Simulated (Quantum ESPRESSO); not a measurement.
## AlN: pressure against volume, fitted and tested on a withheld row

System: AlN, 1 Al and 1 N in the cell, space group F-43m. From the study “AlN (F-43m): the optical phonon under strain”.

Method: DFT LDA, scalar-relativistic, plane waves, PseudoDojo norm-conserving pseudopotentials (Quantum ESPRESSO 7.5). Settings shared by all rows: cutoff 92 Ry, 12×12×12 k-mesh, fixed occupations, SCF threshold 1.00e-12 Ry.

Each row is one run; the cell is scaled evenly and the fractional positions agree within 0.0002.

The table, with one value held back (times on 4 MPI ranks of Arm Neoverse V2, shared host):

```csv
volume (Å³/atom),pressure (GPa),time
9.5588,14.66,6.8 s
9.8639,6.80,6.3 s
10.169,?,6 s
10.474,-5.85,7.4 s
10.779,-10.92,7.1 s
```

Choose a law, fit it, and give the withheld pressure (volume = 10.169 Å³/atom).

**Law.** The bulk modulus is B = −dP/d ln V, and it changes with volume, so the pressure is fitted as a parabola in u = ln(V/10.169). In symbols, P = c0 + c1 u + c2 u², with pressure in GPa.

**Fit.** Least squares on 4 rows gives c0 = 0.0094689, c1 = -211.233 and c2 = 409.335.

```csv
volume (Å³/atom),u,computed,fit,computed − fit
9.5588,-0.061882,14.66,14.648,0.012
9.8639,-0.030462,6.80,6.824,-0.024
10.474,0.029552,-5.85,-5.875,0.025
10.779,0.058256,-10.92,-10.907,-0.013
```

At V = 10.169, where u = 0, the slope gives B = −dP/d ln V = 211 GPa. The fit crosses zero pressure at u = 4.5e-5, V = 10.17 Å³/atom.

**Prediction.** At volume = 10.169 Å³/atom, u = 0, so the law predicts 0.009 GPa. The computed value is 0.02 GPa, 0.011 above the prediction. The row lies between fitted rows, so this is an interpolation.

[Host names and launcher messages were left out of these logs when they were recorded.]

[Logs are printed without paths, hosts, clocks, repeated set-up lines and the standing remarks that a program may print on its own settings, such as how far it seeks lower states.]

[Hosts, paths, dates, database ids (printed as entryN), source tags and the programs' standing remarks are cut or masked in the printed files.]
